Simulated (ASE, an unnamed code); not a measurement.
## How settings change the result for fluorite-type LuH2, an end member of the LuH2–ScH2 series (96 atoms)

Aim: see how far forces, energy and pressure of fluorite-type LuH2, an end member of the LuH2–ScH2 series (96 atoms) move when the settings change, and what each change costs. A setting counts as converged where the r.m.s. difference of forces stays under 1 % of the r.m.s. force.

Method: Kohn-Sham DFT, PBE, PAW (set soft_2), plane waves, in the unnamed code.

## Step 1: The starting structure

The cell holds 96 atoms: 32 Lu and 64 H. Its edges and angles: a = 10.066 Å, b = 10.066 Å, c = 10.066 Å, α = 90.0°, β = 90.0°, γ = 90.0°. It derives from LuH2 (fluorite-type), repeated 2×2×2. Fluorite-type LuH2, 2 x 2 x 2 conventional cells, 0 of 32 Lu sites given to Sc at random (x = 0.000), lattice by Vegard's rule (a = 5.033 Å); not relaxed, displaced by a Gaussian of 0.02 Å.

Before any run, some limits are plain. Only the Γ point is sampled in the main run, in a cell whose shortest periodic width is 10 Å. The levels lack spin–orbit coupling, which is large for the heavy elements here.

## Step 2: Plane-wave single point

The first run fixes the reference, at a cutoff of 420 eV.

input.yaml reads:

```yaml
crystal:
  lattice:
    - [10.066, 0.0, 0.0]
    - [0.0, 10.066, 0.0]
    - [0.0, 0.0, 10.066]
  atoms:
    - { symbol: Lu, position: [0.99831, 0.99816, 0.00124] }
    - { symbol: H, position: [0.12282, 0.12538, 0.12487] }
    - { symbol: H, position: [0.37349, 0.37561, 0.37393] }
    - { symbol: Lu, position: [0.99856, 0.25207, 0.24854] }
    - { symbol: H, position: [0.12522, 0.37828, 0.37305] }
    - { symbol: H, position: [0.37535, 0.12316, 0.12574] }
    - { symbol: Lu, position: [0.24623, 0.99934, 0.25029] }
    - { symbol: H, position: [0.37122, 0.12736, 0.37301] }
    - { symbol: H, position: [0.12475, 0.37656, 0.12764] }
    - { symbol: Lu, position: [0.24986, 0.25273, 0.99888] }
    - { symbol: H, position: [0.37771, 0.37484, 0.12385] }
    - { symbol: H, position: [0.1246, 0.12969, 0.37537] }
    - { symbol: Lu, position: [0.00191, 0.00066, 0.50002] }
    - { symbol: H, position: [0.12136, 0.12394, 0.62416] }
    - { symbol: H, position: [0.37559, 0.37828, 0.87784] }
    - { symbol: Lu, position: [0.99743, 0.24896, 0.74968] }
    - { symbol: H, position: [0.1273, 0.37772, 0.87604] }
    - { symbol: H, position: [0.37845, 0.12348, 0.62538] }
    - { symbol: Lu, position: [0.25313, 0.00085, 0.74685] }
    - { symbol: H, position: [0.37338, 0.12533, 0.87533] }
    - { symbol: H, position: [0.12538, 0.37905, 0.62362] }
    - { symbol: Lu, position: [0.25066, 0.25088, 0.4992] }
    - { symbol: H, position: [0.37676, 0.37365, 0.62196] }
    - { symbol: H, position: [0.12487, 0.12897, 0.87558] }
    - { symbol: Lu, position: [0.99918, 0.50123, 0.00055] }
    - { symbol: H, position: [0.12647, 0.62307, 0.12607] }
    - { symbol: H, position: [0.37329, 0.87252, 0.37716] }
    - { symbol: Lu, position: [0.00199, 0.75361, 0.2505] }
    - { symbol: H, position: [0.12294, 0.87326, 0.37574] }
    - { symbol: H, position: [0.37389, 0.62159, 0.12255] }
    - { symbol: Lu, position: [0.24918, 0.49944, 0.24869] }
    - { symbol: H, position: [0.37304, 0.62403, 0.37607] }
    - { symbol: H, position: [0.12451, 0.87364, 0.12224] }
    - { symbol: Lu, position: [0.25181, 0.75215, 0.0011] }
    - { symbol: H, position: [0.37709, 0.8774, 0.12419] }
    - { symbol: H, position: [0.1245, 0.62398, 0.37129] }
    - { symbol: Lu, position: [0.997, 0.5011, 0.49943] }
    - { symbol: H, position: [0.12312, 0.62341, 0.62574] }
    - { symbol: H, position: [0.37507, 0.87204, 0.87156] }
    - { symbol: Lu, position: [0.99963, 0.74996, 0.7485] }
    - { symbol: H, position: [0.12225, 0.87629, 0.87441] }
    - { symbol: H, position: [0.37715, 0.62562, 0.62765] }
    - { symbol: Lu, position: [0.25243, 0.49876, 0.75133] }
    - { symbol: H, position: [0.37206, 0.62564, 0.87217] }
    - { symbol: H, position: [0.12365, 0.8767, 0.62753] }
    - { symbol: Lu, position: [0.24918, 0.74702, 0.49655] }
    - { symbol: H, position: [0.37193, 0.87467, 0.62226] }
    - { symbol: H, position: [0.12172, 0.62689, 0.87598] }
    - { symbol: Lu, position: [0.50355, 0.99949, 0.99646] }
    - { symbol: H, position: [0.62488, 0.12409, 0.12357] }
    - { symbol: H, position: [0.87381, 0.37695, 0.37223] }
    - { symbol: Lu, position: [0.4977, 0.24809, 0.2528] }
    - { symbol: H, position: [0.62672, 0.37294, 0.37264] }
    - { symbol: H, position: [0.87734, 0.12675, 0.12683] }
    - { symbol: Lu, position: [0.75001, 0.99974, 0.24862] }
    - { symbol: H, position: [0.876, 0.12622, 0.37348] }
    - { symbol: H, position: [0.62194, 0.37373, 0.1271] }
    - { symbol: Lu, position: [0.74855, 0.25286, 0.99813] }
    - { symbol: H, position: [0.87519, 0.37439, 0.12711] }
    - { symbol: H, position: [0.62743, 0.12785, 0.37499] }
    - { symbol: Lu, position: [0.50138, 0.00124, 0.4979] }
    - { symbol: H, position: [0.62631, 0.12554, 0.62562] }
    - { symbol: H, position: [0.87769, 0.3772, 0.87444] }
    - { symbol: Lu, position: [0.5016, 0.25181, 0.74817] }
    - { symbol: H, position: [0.62647, 0.37384, 0.87113] }
    - { symbol: H, position: [0.87762, 0.12172, 0.62442] }
    - { symbol: Lu, position: [0.74974, 0.00088, 0.74932] }
    - { symbol: H, position: [0.87424, 0.12649, 0.87369] }
    - { symbol: H, position: [0.62899, 0.37421, 0.62718] }
    - { symbol: Lu, position: [0.74862, 0.2505, 0.50098] }
    - { symbol: H, position: [0.87684, 0.3736, 0.62039] }
    - { symbol: H, position: [0.62708, 0.12592, 0.87339] }
    - { symbol: Lu, position: [0.49956, 0.49854, 0.99826] }
    - { symbol: H, position: [0.62507, 0.62358, 0.12635] }
    - { symbol: H, position: [0.8751, 0.87897, 0.37538] }
    - { symbol: Lu, position: [0.49756, 0.75292, 0.24852] }
    - { symbol: H, position: [0.62109, 0.8705, 0.3735] }
    - { symbol: H, position: [0.87485, 0.62324, 0.1235] }
    [... 12 atom lines left out ...]
    - { symbol: Lu, position: [0.7523, 0.50085, 0.75001] }
    - { symbol: H, position: [0.87643, 0.62434, 0.87366] }
    - { symbol: H, position: [0.62494, 0.87147, 0.62257] }
    - { symbol: Lu, position: [0.7486, 0.74732, 0.50479] }
    - { symbol: H, position: [0.87305, 0.87515, 0.62418] }
    - { symbol: H, position: [0.62552, 0.62514, 0.87549] }
kpoints:
  mp_grid: { grid: [1, 1, 1] }
hamiltonian:
  xc: pbe
scf:
  occupations: { method: gaussian, width: 0.05 }
output:
  forces: true
  stress: true
  populations: true
  dos:
    method: { smearing: { sigma: 0.08 } }
    de: 0.1
    projected: { site_lists: { H: [H], Lu: [Lu] } }
  eigenvalues: true
  write_density: true
  write_potential: true
  volumetric_format: npy
```

On the command line:

```console
$ dft run input.yaml --threads 8 --pin off --max-ram 15872MiB --backend cpu --events-out ev --progress --plain --runs-dir out
```

Numbers of over 12 decimals in the logs are rounded to 6 here.

Output:

```text
Lu: projections on atomic orbitals take those of the free atom [Kr 4d10] 4f14 5s2 5p6 5d1 6s2, of charge +0.00 (hamiltonian.pseudopotentials.projection_atoms); the dataset's partial waves leave at most 5.1e-5 of an orbital's norm unspanned inside its sphere
Engine: dft, aarch64-unknown-linux-gnu
Pseudopotentials: kind: paw
Pseudopotential: Lu, paw, valence charge 25, recommended cutoff 420 eV (normal), Lu.paw
Pseudopotential: H, paw, valence charge 1, recommended cutoff 420 eV (normal), H.paw
[... 5 lines on functional and potentials left out ...]
Crystal: 96 atoms, lattice volume = 1019.931 Å³
Basis set: ecut = 420 eV, 19933 PW (Γ), exchange–correlation on 144×144×144 points (8 copies of the dense FFT grid, shifted against one another)
Bands: 528, of which v1, the nominal top of the filled ones, is band 432 counted from 1 (431 counted from 0)
Symmetry: 1 space group operations
Space group: P1 (ITA 1), of the structure as read, at distance tolerance 1.0e-4 Å
k-points: 1
[... 5 lines on functional and potentials left out ...]
Initial density: superposition of atomic densities (neutral atoms: chi_scale 0, normalization atom), corrected by the library's trained network
Initial wavefunctions: pseudopotential atomic-orbital guess
Functional: x = pbe(κ = 0.804, μ = 0.219515), c = pbe(β = 0.066725)
SCF iter   1: F=—  HF=-472510.618393 eV  |F-HF|=—  |Δ(HF+E_count)|=         —  Δρ=3.25e-3  dr2=2.53e-1  ethr=1.77e-3  ⟨swp⟩=7.0  Hψ=2293  notcnv=0  defer=7
preconditioner: auto → Kerker (q_TF=auto, 2.654 Å⁻¹)  [metal: Δε(μ)=0.011 eV  Ē_g=13.373 eV  σ=0.050 eV  W_gap=0.13  n_scr=340 (ndim 8)  ℏωp=32.9 eV  f_vac=0.000  D(μ)=205.19/eV (n_scr^D=3790)]
SCF iter   2: F=—  HF=-472510.530096 eV  |F-HF|=—  |Δ(HF+E_count)|=   8.83e-2  Δρ=1.94e-3  dr2=8.59e-2  ethr=2.93e-5  ⟨swp⟩=3.0  Hψ=1076  notcnv=0  defer=69
SCF iter   3: F=—  HF=-472510.529172 eV  |F-HF|=—  |Δ(HF+E_count)|=   9.24e-4  Δρ=6.85e-4  dr2=4.29e-3  ethr=9.94e-6  ⟨swp⟩=2.0  Hψ=752  notcnv=0  defer=69
SCF iter   4: F=—  HF=-472510.523693 eV  |F-HF|=—  |Δ(HF+E_count)|=   5.48e-3  Δρ=3.83e-4  dr2=1.90e-3  ethr=4.96e-7  ⟨swp⟩=3.0  Hψ=1269  notcnv=0  defer=69
SCF iter   5: F=—  HF=-472510.523604 eV  |F-HF|=—  |Δ(HF+E_count)|=   8.85e-5  Δρ=1.72e-4  dr2=4.56e-4  ethr=2.20e-7  ⟨swp⟩=2.0  Hψ=880  notcnv=0  defer=69
SCF iter   6: F=—  HF=-472510.523683 eV  |F-HF|=—  |Δ(HF+E_count)|=   7.84e-5  Δρ=5.26e-5  dr2=3.21e-5  ethr=5.28e-8  ⟨swp⟩=2.0  Hψ=752  notcnv=0  defer=69
SCF iter   7: F=—  HF=-472510.526182 eV  |F-HF|=—  |Δ(HF+E_count)|=   2.50e-3  Δρ=4.46e-5  dr2=1.96e-5  ethr=3.71e-9  ⟨swp⟩=3.0  Hψ=1316  notcnv=0  defer=69
SCF iter   8: F=—  HF=-472510.526167 eV  |F-HF|=—  |Δ(HF+E_count)|=   1.46e-5  Δρ=1.23e-5  dr2=1.38e-6  ethr=2.26e-9  ⟨swp⟩=3.0  Hψ=1116  notcnv=0  defer=69
SCF iter   9: F=—  HF=-472510.526167 eV  |F-HF|=—  |Δ(HF+E_count)|=   1.14e-8  Δρ=4.53e-6  dr2=2.17e-7  ethr=1.60e-10  ⟨swp⟩=3.0  Hψ=1258  notcnv=0  defer=69
SCF iter  10: F=—  HF=-472510.526167 eV  |F-HF|=—  |Δ(HF+E_count)|=   1.31e-7  Δρ=3.90e-6  dr2=1.48e-7  ethr=1.16e-11  ⟨swp⟩=23.0  Hψ=7542  notcnv=0
SCF iter  11: F=-472510.526167 eV  HF=-472510.526167 eV  |F-HF|=2.45e-8  |Δ(HF+E_count)|=   1.49e-7  Δρ=1.40e-6  dr2=2.53e-8  ethr=1.16e-11  ⟨swp⟩=10.0  Hψ=5183  notcnv=0
SCF 1 converged in 11 iterations: F = -472510.526167 eV  dr2 = 2.53e-8
  greatest PAW one-centre occupation: 0.998 electrons in one spin orbital (limit 2), on the Lu atom at site 93 (counted from 0), in its partial waves of l = 0
SCF converged after 11 iterations
Free energy (F): -472510.526167 eV
Harris-Foulkes:  -472510.526167 eV  (|F-HF|=2.45e-8)
Internal energy: -472510.228126 eV  (E = F + TS)
E sigma→0 (E₀):  -472510.377146 eV
Entropy (-TS):   -0.298041 eV (-3.105 meV/atom)
Fermi energy:    13.568120 eV
--- Per-component energies (eV) ---
  E_band       = -164.767698
  E_kinetic    = 14372.195493
  E_local      = -217627.788391  (includes V_loc(G=0)·N_el)
  E_nonlocal   = 18474.107242
  E_hartree    = 91215.038957
  E_xc         = -7619.965343
  E_vxc        = -9093.609934  (∫ρ·V_xc dr)
  E_paw        = -235981.592348  (= ΣΔE_a)
  E_vpaw       = 11280.348880  (= ΣTr[D̂ρ^β])
  E_aug_tail   = -0.075878  (compensation charges beyond the density's cutoff)
  E_ewald      = -135342.147859
  E_smearing   = -0.298041  (= −TS)
  E_closure    = -0.000000  (closes the sum)
  Σ components = -472510.526167   (vs F -472510.526167, Δ=0.00e0)
--- Forces (eV/Å), atoms counted from 1 ---
  atom   1  Lu     0.06733202     0.20939253    -0.07900438
  atom   2  H      0.06480794     0.00781949    -0.04315373
  atom   3  H      0.07610726     0.00923266     0.03331295
  atom   4  Lu     0.10168340    -0.07977832     0.18385654
  atom   5  H     -0.06643898    -0.09732875     0.09051729
  atom   6  H     -0.05351924     0.03791138    -0.04301013
  atom   7  Lu     0.26254984     0.03144130    -0.02509703
  atom   8  H      0.08052926    -0.15770732     0.04902918
  atom   9  H      0.00156541    -0.05340452    -0.14230908
  atom  10  Lu    -0.09347525    -0.28998773     0.18852726
  atom  11  H     -0.09147108    -0.03228306     0.07087718
  atom  12  H     -0.00575960    -0.13620745     0.00133455
  atom  13  Lu    -0.13901669    -0.04598157    -0.25389968
  atom  14  H      0.18395039     0.10098695     0.03060102
[...]
atom  95  H      0.06319695    -0.01004181     0.01837845
  atom  96  H     -0.02047113     0.01239051    -0.02522804
  max |Σ_I F_I| component: 2.25e-5 eV/Å
--- Stress (GPa, compression-positive) ---
        0.397791      -0.022924      -0.022841
       -0.022924       0.398238      -0.004740
       -0.022841      -0.004740       0.395291
  P = ⅓ Tr σ = 0.3971 GPa (3.971 kbar)
--- Band table (eV) ---
  k-point 0: bands = ["-42.8814", "-42.8794", "-42.8768", "-42.8676", [... 512 levels ...], "19.1577", "19.1679", "19.1723", "19.1853", "19.1990", "19.2040", "19.2083", "19.2158", "19.2213", "19.2289", "19.2303", "19.2453"]
--- Löwdin populations: 96 sites ---
  site symbol       q [e]
     0     Lu     24.6175
     1      H      1.1713
     2      H      1.1686
[...]
95      H      1.1694
  spilling = 0.001661 (of n_electrons = 864.000000)
```

Run time: 25 s. Hardware: 8 threads of Arm Neoverse V2, shared host; peak memory 1.7 GiB; 3.1 min of CPU time.

In the SCF lines HF is the Harris–Foulkes energy and dr2 the Hartree energy of the density residual, in eV; the loop may stop once dr2 is under the threshold and the program's other checks hold. Hψ counts applications of the Hamiltonian.

Read from the output:

| Item | Value |
| --- | --- |
| free energy | -472510.5262 eV |
| free energy per atom | -4921.9846 eV/atom |
| SCF cycles | 11 |
| pressure | 0.3971 GPa |
| r.m.s. force component | 0.1116 eV/Å |
| longest force | 0.5199 eV/Å |
| Fermi energy | 13.57 eV |
| levels partly filled by over 2 per cent | 12 |
| spilling of the projection | 0.001661 |

The r.m.s. force component of 0.11 eV/Å and the pressure of 0.40 GPa set the scale for the differences below.

## Step 3: Functional LDA

LDA has no gradient correction and tends to overbind.

This step: Kohn-Sham DFT, LDA, PAW (set soft_2), plane waves (unnamed code).

input.yaml: that of step 2 with these lines changed.

```diff
@@ -10,3 +10,3 @@
 hamiltonian:
-  xc: pbe
+  xc: lda
 scf:
@@ -22,4 +22 @@
   eigenvalues: true
-  write_density: true
-  write_potential: true
-  volumetric_format: npy
```

Output:

```text
[...]
Crystal: 96 atoms, lattice volume = 1019.931 Å³
Basis set: ecut = 420 eV, 19933 PW (Γ)
Bands: 528, of which v1, the nominal top of the filled ones, is band 432 counted from 1 (431 counted from 0)
Symmetry: 1 space group operations
[...]
k-points: 1
[...]
SCF iter   1: F=—  HF=-464840.875127 eV  |F-HF|=—  |Δ(HF+E_count)|=         —  Δρ=1.02e-2  dr2=8.79e-1  ethr=1.77e-3  ⟨swp⟩=7.0  Hψ=2293  notcnv=0  defer=2
[...]
SCF iter  10: F=—  HF=-464840.523781 eV  |F-HF|=—  |Δ(HF+E_count)|=   6.66e-7  Δρ=5.05e-6  dr2=2.25e-7  ethr=3.01e-10  ⟨swp⟩=3.0  Hψ=1046  notcnv=0  defer=82
SCF iter  11: F=-464840.523780 eV  HF=-464840.523780 eV  |F-HF|=2.90e-8  |Δ(HF+E_count)|=   2.35e-7  Δρ=2.53e-6  dr2=4.92e-8  ethr=1.16e-11  ⟨swp⟩=18.0  Hψ=4656  notcnv=0
SCF 1 converged in 11 iterations: F = -464840.523780 eV  dr2 = 4.92e-8
[...]
SCF converged after 11 iterations
Free energy (F): -464840.523780 eV
[...]
Internal energy: -464840.221512 eV  (E = F + TS)
E sigma→0 (E₀):  -464840.372646 eV
Entropy (-TS):   -0.302269 eV (-3.149 meV/atom)
Fermi energy:    13.210436 eV
[...]
Σ components = -464840.523780   (vs F -464840.523780, Δ=0.00e0)
--- Forces (eV/Å), atoms counted from 1 ---
  atom   1  Lu     0.06301852     0.19602227    -0.07415283
  atom   2  H      0.06261818     0.00084487    -0.03478623
  atom   3  H      0.07679370     0.00042472     0.03356821
  atom   4  Lu     0.08910783    -0.07077095     0.16475577
[...]
atom  96  H     -0.01702473     0.01141225    -0.02705296
  max |Σ_I F_I| component: 9.53e-6 eV/Å
--- Stress (GPa, compression-positive) ---
       -5.624885      -0.019520      -0.021519
       -0.019520      -5.626998      -0.001444
       -0.021519      -0.001444      -5.628933
  P = ⅓ Tr σ = -5.6269 GPa (-56.269 kbar)
--- Band table (eV) ---
[...]
--- Löwdin populations: 96 sites ---
  site symbol       q [e]
     0     Lu     24.6709
     1      H      1.1443
     2      H      1.1419
[...]
95      H      1.1426
  spilling = 0.001646 (of n_electrons = 864.000000)
```

The job ended after 20 s (8 threads; peak memory 1.6 GiB; 2.4 min of CPU time).

Forces differ from the reference by 9.1 meV/Å r.m.s., 8.1 % of their size; the pressure by -6.0 GPa.

## Step 4: K-mesh 2×2×2

A denser mesh tests the sampling of the Brillouin zone.

This step: Kohn-Sham DFT, PBE, PAW (set soft_2), plane waves (unnamed code).

input.yaml, the sections that differ from step 3:

```yaml
kpoints:
  mp_grid: { grid: [2, 2, 2] }
hamiltonian:
  xc: pbe
output:
  forces: true
  stress: true
  populations: true
  dos:
    method: { smearing: { sigma: 0.1 } }
    de: 0.1
    projected: { site_lists: { H: [H], Lu: [Lu] } }
  eigenvalues: true
# crystal, scf: as in step 3
```

Output:

```text
[...]
Crystal: 96 atoms, lattice volume = 1019.931 Å³
Basis set: ecut = 420 eV, 19933 PW (Γ), exchange–correlation on 144×144×144 points (8 copies of the dense FFT grid, shifted against one another)
Bands: 528, of which v1, the nominal top of the filled ones, is band 432 counted from 1 (431 counted from 0)
Symmetry: 1 space group operations
[...]
k-points: 8
[...]
SCF iter   1: F=—  HF=-472516.922140 eV  |F-HF|=—  |Δ(HF+E_count)|=         —  Δρ=8.07e-4  dr2=1.10e-2  ethr=1.77e-3  ⟨swp⟩=6.5  Hψ=17949  notcnv=0  defer=200
[...]
SCF iter   9: F=—  HF=-472516.862644 eV  |F-HF|=—  |Δ(HF+E_count)|=   1.40e-7  Δρ=3.65e-6  dr2=1.38e-7  ethr=7.00e-11  ⟨swp⟩=3.0  Hψ=9318  notcnv=0  defer=550
SCF iter  10: F=-472516.862644 eV  HF=-472516.862644 eV  |F-HF|=1.10e-7  |Δ(HF+E_count)|=   1.16e-7  Δρ=2.36e-6  dr2=5.78e-8  ethr=1.16e-11  ⟨swp⟩=15.9  Hψ=33439  notcnv=0
SCF 1 converged in 10 iterations: F = -472516.862644 eV  dr2 = 5.78e-8
[...]
SCF converged after 10 iterations
Free energy (F): -472516.862644 eV
[...]
Internal energy: -472516.802875 eV  (E = F + TS)
E sigma→0 (E₀):  -472516.832760 eV
Entropy (-TS):   -0.059769 eV (-0.623 meV/atom)
Fermi energy:    13.161270 eV
[...]
Σ components = -472516.862644   (vs F -472516.862644, Δ=0.00e0)
--- Forces (eV/Å), atoms counted from 1 ---
  atom   1  Lu     0.06104156     0.27433543    -0.22043248
  atom   2  H      0.06382383     0.01561942    -0.03258167
  atom   3  H      0.06208049     0.00847237     0.03488121
  atom   4  Lu     0.16595107    -0.14609752     0.17144529
[...]
atom  96  H     -0.04282274     0.01222679    -0.05516802
  max |Σ_I F_I| component: 1.90e-5 eV/Å
--- Stress (GPa, compression-positive) ---
       -0.712395       0.145510       0.017996
        0.145510      -0.710414       0.104454
        0.017996       0.104454      -0.713055
  P = ⅓ Tr σ = -0.7120 GPa (-7.120 kbar)
--- Band table (eV; the first three rows and the last of 8) ---
[...]
--- Löwdin populations: 96 sites ---
  site symbol       q [e]
     0     Lu     24.6503
     1      H      1.1611
     2      H      1.1581
[...]
95      H      1.1600
  spilling = 0.001068 (of n_electrons = 864.000000)
```

Run time: 2.9 min. Hardware: 8 threads; peak memory 11 GiB; 22 min of CPU time.

The program notes that it cut back its work space to fit the memory limit.

Forces differ from the reference by 59 meV/Å r.m.s., 52 % of their size, far over a tolerance of 1 %; the energy by -66 meV/atom and the pressure by -1.1 GPa. It took 2.9 min and 10 cycles; the reference's time can't be set against it, since the two runs asked for unlike analyses. This is the tighter run, so the reference isn't converged in this setting (nor is this run shown to be).

(Continued in part 2 of 3.)

[Logs are printed without paths, hosts, clocks, repeated set-up lines and the standing remarks that a program may print on its own settings, such as how far it seeks lower states.]

[Hosts, paths, dates, database ids (printed as entryN), source tags and the programs' standing remarks are cut or masked in the printed files.]
